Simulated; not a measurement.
# Bands, cutoff and cost in G0W0 for SnS2 (P-3m1)

Aim: see how the G0W0 gap of SnS2 (P-3m1) on PBE moves with empty bands and screening cutoff, and what each rung costs.

Program: an electronic-structure code. Level of theory: G0W0 on PBE, plane waves, PAW. Results are calculated unless marked as measured.

**1. Set-up**

The structure is trigonal, space group P-3m1 (No. 164). The conventional cell has a = 3.646 Å, b = 3.646 Å, c = 5.893 Å, α = 90.00°, β = 90.00°, γ = 120.00°. Sn has 6 S at 2.58 Å nearest. Nearest to S lie 3 Sn at 2.58 Å. Farther neighbours and most contacts between anions are not listed.

Geometry: measured lattice cell, ions relaxed with PBE; the structure entry is the Materials Project's. The runs that relaxed it are not among those shown. The default PAW set here is soft_2. Its files were made with PBE.

**2. 71 empty bands, screening to 60 eV**

G0W0 replaces the xc potential by the self-energy, built once from these orbitals. Only a window of levels is corrected, while the sums run over the empty bands that the input names.

Input file input.yaml:

```yaml
crystal:
  lattice:
    - [3.6456, 0.0, 0.0]
    - [-1.8228, 3.157182, 0.0]
    - [0.0, 0.0, 5.8934]
  atoms:
    - { symbol: Sn, position: [0.0, 0.0, 0.0] }
    - { symbol: S, position: [0.3333333333, 0.6666666667, 0.252241485] }
    - { symbol: S, position: [0.6666666667, 0.3333333333, 0.747758515] }
kpoints:
  mp_grid: { grid: [6, 6, 4] }
hamiltonian:
  xc: pbe
scf:
  occupations: { method: fixed }
gw:
  n_empty_bands: 71
  ecut_chi: 60
  qp_bands: [v2, c2]
  qp_kpoints: band_edges
  screening: { model: contour_deformation }
```

Started as:

```bash
dft run input.yaml --threads 3 --pin off --max-ram 92160MiB --backend cuda --events-out ev --progress --plain --runs-dir out --devices 1 --max-vram 13GiB
```

Numbers of over 12 decimals in the logs are rounded to 6 here.

Log:

```text
GPUs: using 1 of 1 available (devices: 1).
Engine: dft, x86_64-unknown-linux-gnu
Pseudopotentials: kind: paw
Pseudopotential: Sn, paw, valence charge 14, recommended cutoff 420 eV (normal), Sn.paw
Pseudopotential: S, paw, valence charge 6, recommended cutoff 420 eV (normal), S.paw
Functional definition: PBE
  parameter kappa = 0.804
  parameter beta = 0.066725
  exchange = pbe_x(kappa = kappa, mu = beta*pi^2/3)
  correlation = pbe_c(beta = beta)
device memory: the entry about to start is reckoned to put 0.6 GiB on a device that reports 32.0 GiB free (of which the cap on the GPU budget leaves the run 13.0 GiB)
GPU FFT provider: cuFFT
GPU libraries: cuBLAS 13.8.2, cuFFT 12.4.0, cuSOLVER 12.3.4
Crystal: 3 atoms, lattice volume = 67.832 Å³
Basis set: ecut = 420 eV, 1315 PW (Γ)
Bands: 17, of which v1, the nominal top of the filled ones, is band 13 counted from 1 (12 counted from 0)
Symmetry: 12 space group operations
Space group: P-3m1 (ITA 164), of the structure as read, at distance tolerance 4.1e-5 Å
k-points: 24 of 144
Non-local potential: Sn, projectors of the file, l = 0: 2, l = 1: 2, l = 2: 2, l = 3: 2
Non-local potential: S, projectors of the file, l = 0: 2, l = 1: 2, l = 2: 2
PAW form: soft (Blöchl's): semilocal exchange-correlation on the pseudo side does not see the compensation charge
PAW one-centre angular grid: Sn, 590 points (default); XC on 64 Gauss nodes
PAW one-centre angular grid: S, 110 points (default); XC on 64 Gauss nodes
Initial density: superposition of atomic densities (neutral atoms: chi_scale 0, normalization atom), corrected by the library's trained network
Initial wavefunctions: pseudopotential atomic-orbital guess
GPU buffer pool allocated for 25000 grid points (all kernels)
GPU transforms: local potential and band sums: pruned to the plane-wave sphere, on 25×25×40
Functional: x = pbe(κ = 0.804, μ = 0.219515), c = pbe(β = 0.066725)
SCF iter   1: F=—  HF=-7829.408955 eV  |F-HF|=—  |Δ(HF+E_count)|=         —  Δρ=1.10e-3  dr2=6.12e-4  ethr=1.77e-3  ⟨swp⟩=5.0  Hψ=1925  notcnv=0  defer=43
preconditioner: auto → Resta (q_TF=auto, 2.325 Å⁻¹)  ε∞=3.0  [insulator: Δε(μ)=1.452 eV  Ē_g=16.057 eV  n_scr=22 (ndim 8)  ℏωp=23.0 eV  f_vac=0.022  ε∞_Penn≈3.0]
SCF iter   2: F=—  HF=-7829.408460 eV  |F-HF|=—  |Δ(HF+E_count)|=   4.95e-4  Δρ=5.92e-4  dr2=2.39e-4  ethr=2.35e-6  ⟨swp⟩=2.0  Hψ=963  notcnv=0  defer=45
SCF iter   3: F=—  HF=-7829.408638 eV  |F-HF|=—  |Δ(HF+E_count)|=   1.79e-4  Δρ=3.74e-4  dr2=6.76e-5  ethr=9.21e-7  ⟨swp⟩=2.0  Hψ=771  notcnv=0  defer=45
SCF iter   4: F=—  HF=-7829.408602 eV  |F-HF|=—  |Δ(HF+E_count)|=   3.63e-5  Δρ=1.52e-4  dr2=1.18e-5  ethr=2.60e-7  ⟨swp⟩=2.0  Hψ=537  notcnv=0  defer=43
SCF iter   5: F=—  HF=-7829.408599 eV  |F-HF|=—  |Δ(HF+E_count)|=   3.23e-6  Δρ=4.28e-5  dr2=2.23e-6  ethr=4.54e-8  ⟨swp⟩=2.0  Hψ=720  notcnv=0  defer=45
SCF iter   6: F=—  HF=-7829.408598 eV  |F-HF|=—  |Δ(HF+E_count)|=   5.46e-7  Δρ=2.13e-5  dr2=3.34e-7  ethr=8.59e-9  ⟨swp⟩=2.0  Hψ=500  notcnv=0  defer=45
SCF iter   7: F=-7829.408598 eV  HF=-7829.408598 eV  |F-HF|=1.43e-8  |Δ(HF+E_count)|=   9.89e-8  Δρ=5.03e-6  dr2=1.80e-8  ethr=3.85e-10  ⟨swp⟩=6.7  Hψ=1771  notcnv=0
SCF 1 converged in 7 iterations: F = -7829.408598 eV  dr2 = 1.80e-8
  greatest PAW one-centre occupation: 0.993 electrons in one spin orbital (limit 2), on the Sn atom at site 0 (counted from 0), in its partial waves of l = 2
device memory: the entry about to start is reckoned to put 0.7 GiB on a device that reports 31.9 GiB free (of which the cap on the GPU budget leaves the run 13.0 GiB)
NSCF: frozen V_eff on 24 k-points, pencils in batches of 32, up to order 68
the band table was solved once the SCF had ended and its energy, with any forces and stress, was formed, with the checks that follow a solve (2302 applications of the Hamiltonian). They found nothing against the state; the energy, forces and stress were not computed again (output.eigenvalues in the input reference)
device memory: the entry about to start is reckoned to put 1.9 GiB on a device that reports 32.0 GiB free (of which the cap on the GPU budget leaves the run 13.0 GiB)
NSCF: frozen V_eff on 24 k-points, pencils in batches of 32, up to order 356
G₀W₀ screening: q 1/24
[... further progress lines ...]
SCF converged after 7 iterations
Free energy (F): -7829.408598 eV
Harris-Foulkes:  -7829.408598 eV  (|F-HF|=1.43e-8)
Internal energy: -7829.408598 eV  (E = F + TS)
E sigma→0 (E₀):  -7829.408598 eV
Fermi energy:    6.525450 eV
--- Per-component energies (eV) ---
  E_band       = -118.124341
  E_kinetic    = 400.960484
  E_local      = -1575.140173  (includes V_loc(G=0)·N_el)
  E_nonlocal   = 27.063893
  E_hartree    = 836.497943
  E_xc         = -574.902240
  E_vxc        = -269.018246  (∫ρ·V_xc dr)
  E_paw        = -5343.277176  (= ΣΔE_a)
  E_vpaw       = -374.987348  (= ΣTr[D̂ρ^β])
  E_aug_tail   = 0.000003  (compensation charges beyond the density's cutoff)
  E_ewald      = -1600.611332
  E_smearing   = -0.000000  (= −TS)
  E_closure    = 0.000000  (closes the sum)
  Σ components = -7829.408598   (vs F -7829.408598, Δ=0.00e0)
--- Band table (eV; the first three rows and the last of 24) ---
  k-point 0: bands = [... 9 lower, 5.9462, 6.2068, 6.2068, 6.5255, 8.4561, 10.2356, 11.9968, 11.9968]
  k-point 1: bands = [... 9 lower, 5.8910, 5.8910, 6.2874, 6.2874, 9.1697, 10.2753, 11.8610, 11.8610]
  k-point 2: bands = [... 9 lower, 5.8525, 5.8525, 6.3517, 6.3517, 9.6553, 10.3035, 11.7337, 11.7337]
  k-point 23: bands = [... 9 lower, 2.4951, 2.9754, 6.1881, 6.1881, 9.5320, 11.8056, 11.8056, 13.5508]
--- G₀W₀: contour deformation, 6 samples at zero and on the imaginary axis and 2 off it, 144 q-points, 71 empty bands' worth ---
  eigenvalues of the whole cell's RPA ε∞ on this k-mesh (on a slab, of 1 + 4πα/V) = 6.0926, 8.7482, 8.7482; static W/v taken at q = 0 is 0.124973
  gw.qp_kpoints: band_edges: 21 of 24 stored k-points solved, in 1 pass; an edge of the gap read off the rows below is read off those points alone
    valence top: of the k-points left out ik 16 came nearest to being solved in a further pass, in band 13 (counted from 1, as in the quasiparticle table): it holds the edge there only if its correction is more favourable than any solved in that band by at least 0.682 eV; those differ by 0.175 eV
    conduction bottom: of the k-points left out ik 17 came nearest to being solved in a further pass, in band 14 (counted from 1, as in the quasiparticle table): it holds the edge there only if its correction is more favourable than any solved in that band by at least 0.717 eV; those differ by 0.219 eV
    ik  band        ε_KS         Σx   Σc(E_QP)       V_xc       Z   E_QP_lin       E_QP  E_QP is
     0    12      6.2068   -18.2906     2.3018   -15.8787  0.7397     6.0965     6.0967  root
     0    13      6.5255   -18.4368     2.5172   -15.7734  0.7410     6.3789     6.3793  root
     0    14      8.4561   -11.7453    -3.1335   -15.5567  0.7854     9.1394     9.1340  root
     0    15     10.2356    -7.8060    -3.8583   -12.1892  0.7929    10.7649    10.7604  root
     1    12      6.2874   -18.3270     2.2630   -15.9604  0.7418     6.1835     6.1837  root
     1    13      6.2874   -18.3270     2.2630   -15.9604  0.7418     6.1835     6.1837  root
     1    14      9.1697   -12.2239    -3.1919   -16.1490  0.7741     9.9116     9.9029  root
     1    15     10.2753    -7.9555    -3.8707   -12.3630  0.7919    10.8170    10.8122  root
     2    12      6.3517   -18.3712     2.2352   -16.0378  0.7429     6.2534     6.2536  root
     2    13      6.3517   -18.3712     2.2352   -16.0378  0.7429     6.2534     6.2536  root
     2    14      9.6553   -12.1583    -3.4706   -16.4259  0.7659    10.4659    10.4521  root
     2    15     10.3035    -8.1005    -3.8753   -12.5179  0.7919    10.8504    10.8456  root
     3    12      6.4371   -18.3437     2.2549   -15.9911  0.7435     6.3393     6.3395  root
     3    13      6.4931   -18.3631     2.4931   -15.7155  0.7407     6.3381     6.3386  root
     3    14      9.4019   -12.1168    -3.3574   -16.2681  0.7619    10.2091    10.1958  root
     3    15     11.0290    -8.1091    -4.0167   -12.7070  0.7828    11.6141    11.6101  root
     4    12      5.8477   -18.1107     2.6612   -15.2518  0.7328     5.6491     5.6500  root
     4    13      6.2800   -18.2368     2.3259   -15.7950  0.7406     6.1639     6.1641  root
     4    14      9.2099   -11.6121    -3.3033   -15.6763  0.7665     9.9813     9.9707  root
     4    15     11.3122    -8.3806    -4.0980   -13.1096  0.7762    11.9468    11.9431  root
     5    12      5.4450   -17.7753     2.5698   -15.0066  0.7288     5.2449     5.2461  root
     5    13      6.2777   -18.1892     2.2979   -15.7732  0.7408     6.1593     6.1596  root
     5    14      9.3551   -11.4485    -3.4002   -15.6186  0.7653    10.1371    10.1249  root
     5    15     11.3960    -8.7748    -4.1149   -13.5429  0.7745    12.0516    12.0491  root
[...]
21    12      5.1055   -17.3829     2.9116   -14.1983  0.7055     4.8302     4.8325  root
    21    13      5.1055   -17.3829     2.9116   -14.1983  0.7055     4.8302     4.8325  root
    21    14      8.4918   -10.5494    -3.1207   -14.3196  0.7709     9.1473     9.1414  root
    21    15     13.3945    -9.1697    -4.7303   -14.6995  0.7303    14.2184    14.1941  root
    23    12      6.1881   -18.2315     2.4889   -15.5682  0.7373     6.0131     6.0137  root
    23    13      6.1881   -18.2315     2.4889   -15.5682  0.7373     6.0131     6.0137  root
    23    14      9.5320   -11.8486    -3.6133   -16.2970  0.7468    10.3905    10.3671  root
    23    15     11.8056    -7.6780    -4.0951   -12.3767  0.7892    12.4117    12.4092  root
```

It took 21 s on 1 × NVIDIA H100 80GB HBM3 (shared by 6 runs) with 3 threads of AMD EPYC 7R13 (Zen 3), shared host; peak memory 1.1 GiB.

This step gave:

```yaml
bands_summed: 84
rpa_eps_infinity_on_this_mesh_eigenvalues: 6.093, 8.748, 8.748
plane_waves_in_the_screening_matrix: 67
q_points_in_the_mesh: 144
g0w0_gap_on_the_mesh: 2.215 eV
k_of_the_valence_top: 0, 0, 0
k_of_the_conduction_bottom: 0, -0.5, 0.25
starting_gap_on_the_mesh: 1.453 eV
z_at_the_valence_top: 0.7410
z_at_the_conduction_bottom: 0.7771
least_direct_g0w0_gap_on_the_computed_points: 2.662 eV
```

The gap on the mesh goes from 1.45 eV to 2.21 eV, a correction of +0.76 eV. Between the two edge states, bare exchange in place of the xc potential would open the gap by 6.28 eV, and correlation takes back 5.52 eV.

**3. 202 empty bands, screening to 120 eV**

Bands and screening cutoff are moved together, since each hides the error of the other.

Edit input.yaml of step 2 so:

```diff
@@ -16,4 +16,4 @@
 gw:
-  n_empty_bands: 71
-  ecut_chi: 60
+  n_empty_bands: 202
+  ecut_chi: 120
   qp_bands: [v2, c2]
```

Log:

```text
GPUs: using 1 of 1 available (devices: 1).
[...]
GPU FFT provider: cuFFT
GPU libraries: cuBLAS 13.8.2, cuFFT 12.4.0, cuSOLVER 12.3.4
Crystal: 3 atoms, lattice volume = 67.832 Å³
Basis set: ecut = 420 eV, 1315 PW (Γ)
Bands: 17, of which v1, the nominal top of the filled ones, is band 13 counted from 1 (12 counted from 0)
Symmetry: 12 space group operations
[...]
k-points: 24 of 144
[...]
GPU buffer pool allocated for 25000 grid points (all kernels)
[...]
SCF iter   1: F=—  HF=-7829.408955 eV  |F-HF|=—  |Δ(HF+E_count)|=         —  Δρ=1.10e-3  dr2=6.12e-4  ethr=1.77e-3  ⟨swp⟩=5.0  Hψ=1925  notcnv=0  defer=43
[...]
SCF iter   7: F=-7829.408598 eV  HF=-7829.408598 eV  |F-HF|=1.43e-8  |Δ(HF+E_count)|=   9.89e-8  Δρ=5.03e-6  dr2=1.80e-8  ethr=3.85e-10  ⟨swp⟩=6.7  Hψ=1771  notcnv=0
SCF 1 converged in 7 iterations: F = -7829.408598 eV  dr2 = 1.80e-8
[...]
NSCF: frozen V_eff on 24 k-points, pencils in batches of 32, up to order 68
[...]
NSCF: frozen V_eff on 24 k-points
G₀W₀ screening: q 1/24
[... further progress lines ...]
SCF converged after 7 iterations
Free energy (F): -7829.408598 eV
[...]
Internal energy: -7829.408598 eV  (E = F + TS)
E sigma→0 (E₀):  -7829.408598 eV
Fermi energy:    6.525450 eV
[...]
--- Band table (eV; the first three rows and the last of 24) ---
  k-point 0: bands = [... 9 lower, 5.9462, 6.2068, 6.2068, 6.5255, 8.4561, 10.2356, 11.9968, 11.9968]
  k-point 1: bands = [... 9 lower, 5.8910, 5.8910, 6.2874, 6.2874, 9.1697, 10.2753, 11.8610, 11.8610]
  k-point 2: bands = [... 9 lower, 5.8525, 5.8525, 6.3517, 6.3517, 9.6553, 10.3035, 11.7337, 11.7337]
  k-point 23: bands = [... 9 lower, 2.4951, 2.9754, 6.1881, 6.1881, 9.5320, 11.8056, 11.8056, 13.5508]
[...]
bands read: the sum over 215 bands ends inside a degenerate multiplet in 2 slots, whose members it reads at an even weight; the widest, k=21: bands 215 to 216 (counted from 1) at 1/2 each
[...]
0    12      6.2068   -18.2906     1.9483   -15.8787  0.7332     5.7384     5.7432  root
     0    13      6.5255   -18.4368     2.1353   -15.7734  0.7348     5.9918     5.9973  root
     0    14      8.4561   -11.7453    -3.5156   -15.5567  0.7801     8.7527     8.7518  root
     0    15     10.2356    -7.8060    -4.1450   -12.1892  0.7899    10.4745    10.4737  root
     1    12      6.2874   -18.3270     1.9039   -15.9604  0.7352     5.8202     5.8247  root
     1    13      6.2874   -18.3270     1.9039   -15.9604  0.7352     5.8202     5.8247  root
     1    14      9.1697   -12.2239    -3.5948   -16.1490  0.7686     9.5015     9.5000  root
     1    15     10.2753    -7.9555    -4.1634   -12.3630  0.7889    10.5203    10.5194  root
[...]
23    12      6.1881   -18.2315     2.1369   -15.5682  0.7312     5.6555     5.6618  root
    23    13      6.1881   -18.2315     2.1369   -15.5682  0.7312     5.6555     5.6618  root
    23    14      9.5320   -11.8486    -4.0087   -16.2970  0.7406     9.9774     9.9717  root
    23    15     11.8056    -7.6780    -4.3996   -12.3767  0.7817    12.1064    12.1047  root
```

Wall time 32 s (1 × NVIDIA H100 80GB HBM3 (shared by 6 runs) with 3 threads); peak memory 1.4 GiB; 59 s of CPU time.

This step gave:

- bands summed: 215
- RPA ε∞ on this mesh (eigenvalues): 6.073, 8.598, 8.598
- plane waves in the screening matrix: 197
- q-points in the mesh: 144
- G0W0 gap on the mesh: 2.252 eV
- k of the valence top: 0, 0, 0
- k of the conduction bottom: 0, -0.5, 0.25
- starting gap on the mesh: 1.453 eV
- Z at the valence top: 0.7348
- Z at the conduction bottom: 0.7726
- least direct G0W0 gap on the computed points: 2.663 eV

Against the run with 6×6×4 mesh, 71 empty bands, screening to 60 eV, the gap moves by +0.04 eV.

**4. 435 empty bands, screening to 200 eV**

Edit input.yaml of step 3 so:

```diff
@@ -16,4 +16,4 @@
 gw:
-  n_empty_bands: 202
-  ecut_chi: 120
+  n_empty_bands: 435
+  ecut_chi: 200.0
   qp_bands: [v2, c2]
```

Log:

```text
GPUs: using 1 of 1 available (devices: 1).
[...]
GPU FFT provider: cuFFT
GPU libraries: cuBLAS 13.8.2, cuFFT 12.4.0, cuSOLVER 12.3.4
Crystal: 3 atoms, lattice volume = 67.832 Å³
Basis set: ecut = 420 eV, 1315 PW (Γ)
Bands: 17, of which v1, the nominal top of the filled ones, is band 13 counted from 1 (12 counted from 0)
Symmetry: 12 space group operations
[...]
k-points: 24 of 144
[...]
1    15     10.2753    -7.9555    -4.2953   -12.3630  0.7884    10.3878    10.3875  root
[...]
23    12      6.1881   -18.2315     1.9668   -15.5682  0.7301     5.4801     5.4917  root
    23    13      6.1881   -18.2315     1.9668   -15.5682  0.7301     5.4801     5.4917  root
    23    14      9.5320   -11.8486    -4.2206   -16.2970  0.7395     9.7614     9.7599  root
    23    15     11.8056    -7.6780    -4.5343   -12.3767  0.7833    11.9703    11.9700  root
[key lines of the parts left out:]
SCF converged after 7 iterations
Free energy (F): -7829.408598 eV
Fermi energy:    6.525450 eV
```

Elapsed: 60 s, on 1 × NVIDIA H100 80GB HBM3 (shared by 6 runs) with 3 threads; peak memory 2.1 GiB.

This step gave:

```yaml
bands_summed: 448
rpa_eps_infinity_on_this_mesh_eigenvalues: 6.072, 8.590, 8.590
plane_waves_in_the_screening_matrix: 415
g0w0_gap_on_the_mesh: 2.251 eV
k_of_the_valence_top: 0, 0, 0
k_of_the_conduction_bottom: 0, -0.5, 0.25
starting_gap_on_the_mesh: 1.453 eV
least_direct_g0w0_gap_on_the_computed_points: 2.650 eV
```

Against the run with 6×6×4 mesh, 202 empty bands, screening to 120 eV, the gap moves by −0.0005 eV.

**5. Changing the k mesh: 6×6×2 mesh, 202 empty bands, screening to 120 eV**

Only the mesh changes. It samples the long-range screening, which converges on its own terms. Bands and cutoff differ from the step before, so it is read against an earlier run that matches them.

Edit input.yaml of step 4 so:

```diff
@@ -10,3 +10,3 @@
 kpoints:
-  mp_grid: { grid: [6, 6, 4] }
+  mp_grid: { grid: [6, 6, 2] }
 hamiltonian:
@@ -16,4 +16,4 @@
 gw:
-  n_empty_bands: 435
-  ecut_chi: 200.0
+  n_empty_bands: 202
+  ecut_chi: 120
   qp_bands: [v2, c2]
```

Log:

```text
GPUs: using 1 of 1 available (devices: 1).
[...]
GPU FFT provider: cuFFT
GPU libraries: cuBLAS 13.8.2, cuFFT 12.4.0, cuSOLVER 12.3.4
Crystal: 3 atoms, lattice volume = 67.832 Å³
Basis set: ecut = 420 eV, 1315 PW (Γ)
Bands: 17, of which v1, the nominal top of the filled ones, is band 13 counted from 1 (12 counted from 0)
Symmetry: 12 space group operations
[...]
k-points: 14 of 72
[...]
1    15     10.3031    -8.1187    -4.1580   -12.5173  0.7891    10.5445    10.5437  root
[...]
13    12      6.1863   -18.2801     2.1848   -15.5683  0.7296     5.6528     5.6593  root
    13    13      6.1863   -18.2801     2.1848   -15.5683  0.7296     5.6528     5.6593  root
    13    14      9.5310   -11.8281    -4.0327   -16.2975  0.7393     9.9736     9.9677  root
    13    15     11.8046    -7.6277    -4.4475   -12.3770  0.7881    12.1075    12.1064  root
[key lines of the parts left out:]
SCF converged after 7 iterations
Free energy (F): -7829.413994 eV
Fermi energy:    6.523252 eV
```

Elapsed: 12 s, on 1 × NVIDIA H100 80GB HBM3 (shared by 6 runs) with 3 threads; peak memory 1.2 GiB; 18 s of CPU time.

Numbers from this step:

```
bands summed                                 : 215
RPA ε∞ on this mesh (eigenvalues)            : 5.673, 8.567, 8.567
plane waves in the screening matrix          : 197
G0W0 gap on the mesh                         : 2.280 eV
k of the valence top                         : 0, 0, 0
k of the conduction bottom                   : 0, -0.5, -0.5
starting gap on the mesh                     : 1.469 eV
least direct G0W0 gap on the computed points : 2.757 eV
```

Against the run with 6×6×4 mesh, 202 empty bands, screening to 120 eV, the gap moves by +0.03 eV. A band edge is found at another k point on this mesh.

(Part 1 of 2 ends here.)

[Paths, hosts, dates, memory and timing lines, banners, echoed tables and standing remarks are left out of the program output.]

[Logs are printed without paths, hosts, clocks, repeated set-up lines and the standing remarks that a program may print on its own settings, such as how far it seeks lower states.]

[Runs of the session that timed out or met a known fault of the program may be left out.]

[Cells called generated may have been cut or substituted from an entry of the Crystallography Open Database or the Materials Project.]

[Hosts, paths, dates, database ids (printed as entryN), source tags and the programs' standing remarks are cut or masked in the printed files.]
